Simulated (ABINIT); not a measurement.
# CdSe (F-43m): G0W0 in ABINIT against the k mesh

How does the gap of CdSe (F-43m) converge in the k mesh?

Method: PBE and many-body steps on it, plane waves, in ABINIT 10.8.3.

## 1. Starting point

It takes space group F-43m (No. 216, cubic). Conventional cell: a = 6.141 Å, b = 6.141 Å, c = 6.141 Å, α = 90.00°, β = 90.00°, γ = 90.00°. Nearest to Cd lie 4 Se at 2.66 Å. Se has 4 Cd at 2.66 Å nearest. Farther neighbours and most contacts between anions are not listed.

As a file:

```cif
data_structure
_symmetry_space_group_name_H-M 'F-43m'
_symmetry_Int_Tables_number 216
_cell_length_a 6.1405
_cell_length_b 6.1405
_cell_length_c 6.1405
_cell_angle_alpha 90.000
_cell_angle_beta 90.000
_cell_angle_gamma 90.000
_cell_volume 231.54
loop_
_atom_site_label
_atom_site_type_symbol
_atom_site_symmetry_multiplicity
_atom_site_Wyckoff_symbol
_atom_site_fract_x
_atom_site_fract_y
_atom_site_fract_z
_atom_site_occupancy
Cd1 Cd 4 a 0.00000 0.00000 0.00000 1
Se1 Se 4 c 0.25000 0.25000 0.25000 1
```

The cell and positions are those that the Materials Project relaxed with its own functionals (PBE, PBE+U or r2SCAN), kept fixed.

## 2. Empty states on the mesh, 4×4×4 mesh, 312 bands

This step: ABINIT 10.8.3; DFT, PBE, plane waves, norm-conserving pseudopotentials.

The sums over transitions need many empty states on a uniform mesh; this step solves for them.

run.abi

```
acell 3*1.0 Angstrom
rprim 
  -0.000000000000 3.070271198600 3.070271198600
  3.070271198600 -0.000000000000 3.070271198600
  3.070271198600 3.070271198600 0.000000000000
ntypat 2
znucl 48 34
natom 2
typat 1 2
xred 
  0.000000000000 0.000000000000 0.000000000000
  0.750000000000 0.750000000000 0.750000000000
pp_dirpath "pseudos"
pseudos "Cd.upf, Se.upf"
ecut 47
ngkpt 4 4 4
nshiftk 1
shiftk 0 0 0
kptopt 1
chksymbreak 0
iscf -2
irdden 1
istwfk *1
nband 312
nbdbuf 28
tolwfr 1e-09
nstep 60
prtvol 0
indata_prefix "in"
outdata_prefix "out"
tmpdata_prefix "tmp"
```

On the command line:

```bash
$ OMP_NUM_THREADS=1 mpirun -n 8 abinit run.abi > log
```

Numbers of over 12 decimals in the logs are rounded to 6 here.

The program printed:

```text
.Version 10.8.3 of ABINIT. v10.8.2 released Aug 2026.

 Symmetries : space group F-4 3 m (#216); Bravais cF (face-center cubic)
[... echo of the input left out ...]
== DATASET  1 ==================================================================
-   mpi_nproc: 8, omp_nthreads: 1 (-1 if OMP is not activated)

--- !DatasetInfo
iteration_state: {dtset: 1, }
dimensions: {natom: 2, nkpt: 8, mband: 312, nsppol: 1, nspinor: 1, nspden: 1, mpw: 6030, }
cutoff_energies: {ecut:  47.0, pawecutdg:  -1.0, }
[...]
5.87524    5.87605    5.87605    5.87605    5.89752    5.89752    5.89752    5.93761
   5.93761    5.93761    6.00775    6.00776    6.00777    6.02305    6.05635    6.05690
 prteigrs : prtvol=0 or 1, do not print more k-points.

== END DATASET(S) ==============================================================
================================================================================

 -outvars: echo values of variables after computation  --------
            nband         312
             nkpt           8
          spgroup         216
 [... the other variables as echoed above ...]

 Calculation completed.
```

Run time: 2.7 min. Hardware: 8 MPI ranks of AMD EPYC 7R43, shared host; peak memory 1.1 GiB.

This step gave:

- gap: 0.5475 eV
- k of the valence top: 0, 0, 0
- k of the conduction bottom: 0, 0, 0
- least direct gap: 0.5475 eV
- k points computed: 8
- lowest point of the top converged band, above the valence top: 150.5195 eV

On this mesh the gap is 0.547 eV.

The density comes from a self-consistent run that is not shown.

## 3. Empty states on the mesh, 2×2×2 mesh, 93 bands

run.abi: that of step 2 with these lines changed.

```diff
@@ -15,3 +15,3 @@
 ecut 47
-ngkpt 4 4 4
+ngkpt 2 2 2
 nshiftk 1
@@ -23,4 +23,4 @@
 istwfk *1
-nband 312
-nbdbuf 28
+nband 93
+nbdbuf 8
 tolwfr 1e-09
```

The program printed:

```text
.Version 10.8.3 of ABINIT. v10.8.2 released Aug 2026.

 Symmetries : space group F-4 3 m (#216); Bravais cF (face-center cubic)
[... echo of the input left out ...]
== DATASET  1 ==================================================================
-   mpi_nproc: 8, omp_nthreads: 1 (-1 if OMP is not activated)
-    --> not optimal distribution: autoparal keyword recommended in input file <--

--- !DatasetInfo
iteration_state: {dtset: 1, }
dimensions: {natom: 2, nkpt: 3, mband: 93, nsppol: 1, nspinor: 1, nspden: 1, mpw: 5996, }
cutoff_energies: {ecut:  47.0, pawecutdg:  -1.0, }
[...]
2.01750    2.14952    2.14952    2.14952    2.19970    2.19970    2.19970    2.23830
   2.23830    2.27450    2.41835    2.41835    2.41835    2.43915    2.48338    2.48338
   2.48338    2.54249    2.54250    2.54341    2.54507
 prteigrs : prtvol=0 or 1, do not print more k-points.

== END DATASET(S) ==============================================================
================================================================================

 -outvars: echo values of variables after computation  --------
            nband          93
             nkpt           3
          spgroup         216
 [... the other variables as echoed above ...]

 Calculation completed.
```

Wall time 35 s (8 MPI ranks); peak memory 0.65 GiB; 4.6 min of CPU time.

This step gave:

- gap: 0.5475 eV
- k of the valence top: 0, 0, 0
- k of the conduction bottom: 0, 0, 0
- least direct gap: 0.5475 eV
- k points computed: 3
- lowest point of the top converged band, above the valence top: 57.0694 eV

On this mesh the gap is 0.547 eV.

## 4. Empty states on the mesh, 6×6×6 mesh, 93 bands

run.abi: that of step 3 with these lines changed.

```diff
@@ -15,3 +15,3 @@
 ecut 47
-ngkpt 2 2 2
+ngkpt 6 6 6
 nshiftk 1
```

The program printed:

```text
.Version 10.8.3 of ABINIT. v10.8.2 released Aug 2026.

 Symmetries : space group F-4 3 m (#216); Bravais cF (face-center cubic)
[... echo of the input left out ...]
== DATASET  1 ==================================================================
-   mpi_nproc: 8, omp_nthreads: 1 (-1 if OMP is not activated)

--- !DatasetInfo
iteration_state: {dtset: 1, }
dimensions: {natom: 2, nkpt: 16, mband: 93, nsppol: 1, nspinor: 1, nspden: 1, mpw: 6046, }
cutoff_energies: {ecut:  47.0, pawecutdg:  -1.0, }
[...]
2.01750    2.14952    2.14952    2.14952    2.19970    2.19970    2.19970    2.23830
   2.23830    2.27450    2.41835    2.41835    2.41835    2.43915    2.48338    2.48338
   2.48338    2.54249    2.54250    2.54341    2.54507
 prteigrs : prtvol=0 or 1, do not print more k-points.

== END DATASET(S) ==============================================================
================================================================================

 -outvars: echo values of variables after computation  --------
            nband          93
             nkpt          16
          spgroup         216
 [... the other variables as echoed above ...]

 Calculation completed.
```

The job ended after 82 s (8 MPI ranks; peak memory 0.82 GiB).

This step gave:

* gap: 0.5475 eV
* k of the valence top: 0, 0, 0
* k of the conduction bottom: 0, 0, 0
* least direct gap: 0.5475 eV
* k points computed: 16
* lowest point of the top converged band, above the valence top: 57.0694 eV

On this mesh the gap is 0.547 eV.

## 5. Screening, 2×2×2 mesh, 85 bands, screening to 130.6 eV

The RPA dielectric matrix is built and inverted for each q.

This step: RPA screening on PBE, plane waves, norm-conserving pseudopotentials.

run.abi: that of step 4 with these lines changed.

```diff
@@ -15,3 +15,3 @@
 ecut 47
-ngkpt 6 6 6
+ngkpt 2 2 2
 nshiftk 1
@@ -20,10 +20,11 @@
 chksymbreak 0
-iscf -2
-irdden 1
 istwfk *1
-nband 93
-nbdbuf 8
-tolwfr 1e-09
-nstep 60
-prtvol 0
+occopt 1
+irdwfk 1
+optdriver 3
+nband 85
+ecuteps 4.8
+inclvkb 2
+awtr 1
+symchi 1
 indata_prefix "in"
```

The program printed:

```text
.Version 10.8.3 of ABINIT. v10.8.2 released Aug 2026.

 Symmetries : space group F-4 3 m (#216); Bravais cF (face-center cubic)
[... echo of the input left out ...]
== DATASET  1 ==================================================================
-   mpi_nproc: 8, omp_nthreads: 1 (-1 if OMP is not activated)

--- !DatasetInfo
iteration_state: {dtset: 1, }
dimensions: {natom: 2, nkpt: 3, mband: 85, nsppol: 1, nspinor: 1, nspden: 1, mpw: 5996, }
cutoff_energies: {ecut:  47.0, pawecutdg:  -1.0, }
electrons: {nelect:   3.60000000E+01, charge:   0.00000000E+00, occopt:   1.00000000E+00, tsmear:   1.00000000E-02, }

 SCREENING: Calculation of the susceptibility and dielectric matrices

 Based on a program developped by R.W. Godby, V. Olevano, G. Onida, and L. Reining.
 Incorporated in ABINIT by V. Olevano, G.-M. Rignanese, and M. Torrent.
.Using double precision arithmetic ; gwpc =  8

[... cell and pseudopotentials left out ...]
--------------------------------------------------------------------------------

 ==== K-mesh for the wavefunctions ====
 Number of points in the irreducible wedge :     3
[... list of points left out ...]
 Together with 24 symmetry operations and time-reversal symmetry
 yields     8 points in the full Brillouin Zone.

 ==== Q-mesh for the screening function ====
 Number of points in the irreducible wedge :     3
[... list of points left out ...]
 Together with 24 symmetry operations and time-reversal symmetry
 yields     8 points in the full Brillouin Zone.

 setmesh: FFT mesh size selected  =    36x   36x   36
          total number of points  =        46656

 vcoul_init : cutoff-mode = AUXILIARY_FUNCTION
 q-points for optical limit:   1
     1)      0.000010    0.000020    0.000030

- screening: taking advantage of time-reversal symmetry
- Maximum band index for partially occupied states nbvw = 18
- Remaining bands to be divided among processors   nbcw = 67
- Number of bands treated by each node ~8

 Number of electrons calculated from density =   36.0000; Expected =   36.0000
 average of density, n =  0.092161
 r_s =    1.3734
 omega_plasma =   29.2839 [eV]

 calculating chi0 at frequencies [eV] :
  1    0.000000E+00    0.000000E+00
  2    0.000000E+00    2.928387E+01

--------------------------------------------------------------------------------
  q-point number  1        q = ( 0.000000, 0.000000, 0.000000) [r.l.u.]
--------------------------------------------------------------------------------
[... chi0 elements left out ...]
 For q-point:  0.000010 0.000020 0.000030
  dielectric constant = 335.9384
  dielectric constant without local fields = 406.4720

  Average fulfillment of the sum rule on Im[epsilon] for q-point    1 :     45.15  [%]
[... wings left out ...]
  q-point number  2        q = ( 0.500000, 0.000000, 0.000000) [r.l.u.]
--------------------------------------------------------------------------------
[... chi0 elements left out ...]
  Average fulfillment of the sum rule on Im[epsilon] for q-point    2 :     52.37  [%]

 [... 1 further q-points ...]
```

Wall time 6 s (8 MPI ranks); peak memory 0.69 GiB.

This step gave:

```yaml
eps_infinity_with_local_fields_on_this_mesh_along_the_program_s_q_direction: 335.9
the_same_without_local_fields: 406.5
plasma_frequency: 29.28 eV
plane_waves_in_the_screening_matrix: 181
```

Local fields lower ε∞ by 17 %. The value itself is an artefact of the mesh, where one narrow direct gap carries too much weight.

## 6. 2×2×2

This step: G0W0 on PBE, plane waves, norm-conserving pseudopotentials.

run.abi: that of step 5 with these lines changed.

```diff
@@ -23,8 +23,15 @@
 irdwfk 1
-optdriver 3
+optdriver 4
 nband 85
+gwcalctyp 0
+ecutsigx 47
+symsigma 1
+nkptgw 1
+kptgw 
+  0.0000000000 0.0000000000 0.0000000000
+bdgw 
+  16 22
 ecuteps 4.8
-inclvkb 2
-awtr 1
-symchi 1
+irdscr 1
+ppmodel 1
 indata_prefix "in"
```

The program printed:

```text
.Version 10.8.3 of ABINIT. v10.8.2 released Aug 2026.

 Symmetries : space group F-4 3 m (#216); Bravais cF (face-center cubic)
[... echo of the input left out ...]
== DATASET  1 ==================================================================
-   mpi_nproc: 8, omp_nthreads: 1 (-1 if OMP is not activated)

--- !DatasetInfo
iteration_state: {dtset: 1, }
dimensions: {natom: 2, nkpt: 3, mband: 85, nsppol: 1, nspinor: 1, nspden: 1, mpw: 5996, }
cutoff_energies: {ecut:  47.0, pawecutdg:  -1.0, }
electrons: {nelect:   3.60000000E+01, charge:   0.00000000E+00, occopt:   1.00000000E+00, tsmear:   1.00000000E-02, }

 SIGMA: Calculation of the GW corrections

 Based on a program developped by R.W. Godby, V. Olevano, G. Onida, and L. Reining.
 Incorporated in ABINIT by V. Olevano, G.-M. Rignanese, and M. Torrent.
.Using double precision arithmetic ; gwpc =  8

[... cell and pseudopotentials left out ...]
--------------------------------------------------------------------------------

 ==== K-mesh for the wavefunctions ====
 Number of points in the irreducible wedge :     3
[... list of points left out ...]
 Together with 24 symmetry operations and time-reversal symmetry
 yields     8 points in the full Brillouin Zone.

 ==== Q-mesh for screening function ====
 Number of points in the irreducible wedge :     3
[... list of points left out ...]
 Together with 24 symmetry operations and time-reversal symmetry
 yields     8 points in the full Brillouin Zone.

 vcoul_init : cutoff-mode = AUXILIARY_FUNCTION
 q-points for optical limit:   1
     1)      0.000010    0.000020    0.000030
 setmesh: FFT mesh size selected  =    54x   54x   54
          total number of points  =       157464

 Number of electrons calculated from density =   36.0000; Expected =   36.0000
 average of density, n =  0.092161
 r_s =    1.3734
 omega_plasma =   29.2839 [eV]

 === KS Band Gaps ===
  >>>> For spin  1
   Minimum direct gap =   0.5475 [eV], located at k-point      :   0.0000  0.0000  0.0000
   Fundamental gap    =   0.5475 [eV], Top of valence bands at :   0.0000  0.0000  0.0000
                                       Bottom of conduction at :   0.0000  0.0000  0.0000
 SIGMA fundamental parameters:
 PLASMON POLE MODEL  1
 number of plane-waves for SigmaX                 5985
 number of plane-waves for SigmaC and W            181
 number of plane-waves for wavefunctions          5985
 number of bands                                    85
 number of independent spin polarizations            1
 number of spinorial components                      1
 number of k-points in IBZ                           3
 number of q-points in IBZ                           3
 number of symmetry operations                      24
 number of k-points in BZ                            8
 number of q-points in BZ                            8
 number of frequencies for dSigma/dE                 9
 frequency step for dSigma/dE [eV]                0.25
 number of omega for Sigma on real axis              0
 max omega for Sigma on real axis  [eV]           0.00
 zcut for avoiding poles [eV]                     0.10

 EPSILON^-1 parameters (SCR file):
 dimension of the eps^-1 matrix on file            181
 dimension of the eps^-1 matrix used               181
 number of plane-waves for wavefunctions          5985
 number of bands                                    85
 number of q-points in IBZ                           3
 number of frequencies                               2
 number of real frequencies                          1
 number of imag frequencies                          1

 matrix elements of self-energy operator (all in [eV])

 Perturbative Calculation

--- !SelfEnergy_ee
iteration_state: {dtset: 1, }
kpoint     : [   0.000,    0.000,    0.000, ]
spin       : 1
KS_gap     :    0.547
QP_gap     :    1.600
Delta_QP_KS:    1.053
data: !SigmaeeData |
     Band     E0 <VxcDFT>   SigX SigC(E0)      Z dSigC/dE  Sig(E)    E-E0       E
       16   3.690 -15.412 -19.112   2.835   0.803  -0.245 -16.106  -0.694   2.996
       17   3.690 -15.412 -19.112   2.835   0.803  -0.245 -16.106  -0.694   2.996
       18   3.690 -15.412 -19.112   2.835   0.803  -0.245 -16.106  -0.694   2.996
       19   4.238 -11.336  -6.997  -3.903   0.822  -0.216 -10.977   0.358   4.596
       20   9.634 -10.099  -5.156  -4.248   0.820  -0.219  -9.529   0.570  10.204
       21   9.634 -10.099  -5.156  -4.248   0.820  -0.219  -9.529   0.570  10.204
       22   9.634 -10.099  -5.156  -4.248   0.820  -0.219  -9.529   0.570  10.204

== END DATASET(S) ==============================================================
================================================================================

 -outvars: echo values of variables after computation  --------
           etotal      0.0000000000E+00
            nband          85
             nkpt           3
          spgroup         216
 [... the other variables as echoed above ...]

 Calculation completed.
```

Elapsed: 4.9 s, on 8 MPI ranks; peak memory 0.46 GiB.

Numbers from this step:

```
G0W0 gap on the points computed              : 1.6 eV
starting gap on the mesh                     : 0.5475 eV
k of the valence top                         : 0, 0, 0
k of the conduction bottom                   : 0, 0, 0
Z at the valence top                         : 0.803
Z at the conduction bottom                   : 0.822
least direct G0W0 gap on the computed points : 1.6 eV
```

## 7. Screening, 4×4×4 mesh, 85 bands, screening to 130.6 eV

This step: RPA screening on PBE, plane waves, norm-conserving pseudopotentials.

run.abi: that of step 6 with these lines changed.

```diff
@@ -15,3 +15,3 @@
 ecut 47
-ngkpt 2 2 2
+ngkpt 4 4 4
 nshiftk 1
@@ -23,15 +23,8 @@
 irdwfk 1
-optdriver 4
+optdriver 3
 nband 85
-gwcalctyp 0
-ecutsigx 47
-symsigma 1
-nkptgw 1
-kptgw 
-  0.0000000000 0.0000000000 0.0000000000
-bdgw 
-  16 22
 ecuteps 4.8
-irdscr 1
-ppmodel 1
+inclvkb 2
+awtr 1
+symchi 1
 indata_prefix "in"
```

The program printed:

```text
.Version 10.8.3 of ABINIT. v10.8.2 released Aug 2026.

 Symmetries : space group F-4 3 m (#216); Bravais cF (face-center cubic)
[... echo of the input left out ...]
== DATASET  1 ==================================================================
-   mpi_nproc: 8, omp_nthreads: 1 (-1 if OMP is not activated)

--- !DatasetInfo
iteration_state: {dtset: 1, }
dimensions: {natom: 2, nkpt: 8, mband: 85, nsppol: 1, nspinor: 1, nspden: 1, mpw: 6030, }
cutoff_energies: {ecut:  47.0, pawecutdg:  -1.0, }
electrons: {nelect:   3.60000000E+01, charge:   0.00000000E+00, occopt:   1.00000000E+00, tsmear:   1.00000000E-02, }

 SCREENING: Calculation of the susceptibility and dielectric matrices

 Based on a program developped by R.W. Godby, V. Olevano, G. Onida, and L. Reining.
 Incorporated in ABINIT by V. Olevano, G.-M. Rignanese, and M. Torrent.
.Using double precision arithmetic ; gwpc =  8

[... cell and pseudopotentials left out ...]
--------------------------------------------------------------------------------

 ==== K-mesh for the wavefunctions ====
 Number of points in the irreducible wedge :     8
[... list of points left out ...]
 Together with 24 symmetry operations and time-reversal symmetry
 yields    64 points in the full Brillouin Zone.

 ==== Q-mesh for the screening function ====
 Number of points in the irreducible wedge :     8
[... list of points left out ...]
 Together with 24 symmetry operations and time-reversal symmetry
 yields    64 points in the full Brillouin Zone.

 setmesh: FFT mesh size selected  =    36x   36x   36
          total number of points  =        46656

 vcoul_init : cutoff-mode = AUXILIARY_FUNCTION
 q-points for optical limit:   1
     1)      0.000010    0.000020    0.000030

- screening: taking advantage of time-reversal symmetry
- Maximum band index for partially occupied states nbvw = 18
- Remaining bands to be divided among processors   nbcw = 67
- Number of bands treated by each node ~8

 Number of electrons calculated from density =   36.0000; Expected =   36.0000
 average of density, n =  0.092161
 r_s =    1.3734
 omega_plasma =   29.2839 [eV]

 calculating chi0 at frequencies [eV] :
  1    0.000000E+00    0.000000E+00
  2    0.000000E+00    2.928387E+01

--------------------------------------------------------------------------------
  q-point number  1        q = ( 0.000000, 0.000000, 0.000000) [r.l.u.]
--------------------------------------------------------------------------------
[... chi0 elements left out ...]
 For q-point:  0.000010 0.000020 0.000030
  dielectric constant =  55.4621
  dielectric constant without local fields =  57.5834

  Average fulfillment of the sum rule on Im[epsilon] for q-point    1 :     45.95  [%]
[... wings left out ...]
  q-point number  2        q = ( 0.250000, 0.000000, 0.000000) [r.l.u.]
--------------------------------------------------------------------------------
[... chi0 elements left out ...]
  Average fulfillment of the sum rule on Im[epsilon] for q-point    2 :     58.34  [%]

 [... 6 further q-points ...]
```

Wall time 27 s (8 MPI ranks); peak memory 2.2 GiB; 3.5 min of CPU time.

This step gave:

- ε∞ with local fields, on this mesh, along the program's q direction: 55.46
- the same without local fields: 57.58
- plasma frequency: 29.28 eV
- plane waves in the screening matrix: 181

[end of part 1 of 2]

[Paths, hosts, dates, memory and timing lines, banners, echoed tables and standing remarks are left out of the program output.]

[Logs are printed without paths, hosts, clocks, repeated set-up lines and the standing remarks that a program may print on its own settings, such as how far it seeks lower states.]

[Runs of the session that timed out or met a known fault of the program may be left out.]

[Hosts, paths, dates, database ids (printed as entryN), source tags and the programs' standing remarks are cut or masked in the printed files.]

[G0W0 gaps are taken among the corrected bands and points alone; a level outside them can change the order at an edge.]

[Where the unnamed code stands beside ABINIT at settings called matched, ABINIT's density can come from a denser mesh and the files from another edition; pairs whose starting gaps differed by over 0.03 eV were left out, so agreement reads better than it is.]
